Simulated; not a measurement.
```
SnSb (Pm-3m): phonons and vibrational spectra
1.0
     3.74046    0.00000    0.00000
     0.00000    3.74046    0.00000
     0.00000    0.00000    3.74046
Sn Sb
1 1
Direct
  0.50000 0.50000 0.50000
  0.00000 0.00000 0.00000
# method: DFT PBEsol, scalar-relativistic, plane waves, PAW; PAW set soft_1
# program: unnamed code
# settings of one run: cutoff 420 eV, 12×12×12 k-mesh, 4×4×4 q-mesh, Methfessel-Paxton occupations, smearing width 0.2 eV, PAW set soft 1
# cost: 2 runs, 7.5 min in all on 4 threads of Arm Neoverse V1, shared host (the runs of this entry)
# notes: The program’s warnings: eigensolver not converged and vibrations at or below zero. With no gap, or one that is small against the smearing, the frequencies hang on the k mesh and the smearing, most of all near Kohn anomalies. The phonon runs are without spin polarisation, although the cell has an odd electron count. Spin-orbit coupling is left out, which can matter for the heavy elements here. The PAW files were made for PBE and serve the other functionals too. A phonon run warned that its eigensolver left some bands unconverged in a pass. These are harmonic frequencies at zero temperature: [rest of the remark cut]
# space group (within 0.01 Å): Pm-3m
# volume per atom: 26.2 Å³
# electronic character: no gap on this mesh
# highest optical mode at the zone centre (no LO-TO term): 80.0 cm⁻¹
# lowest optical zone-centre mode: 80.0 cm⁻¹
# lowest mode on the q mesh (acoustic modes at Γ apart): -52.3 cm⁻¹
# highest frequency on the path or at a solved wavevector: 99.3 cm⁻¹
# imaginary modes on the 4×4×4 q mesh: yes
```

[Logs are printed without paths, hosts, clocks, repeated set-up lines and the standing remarks that a program may print on its own settings, such as how far it seeks lower states.]

[Hosts, paths, dates, database ids (printed as entryN), source tags and the programs' standing remarks are cut or masked in the printed files.]
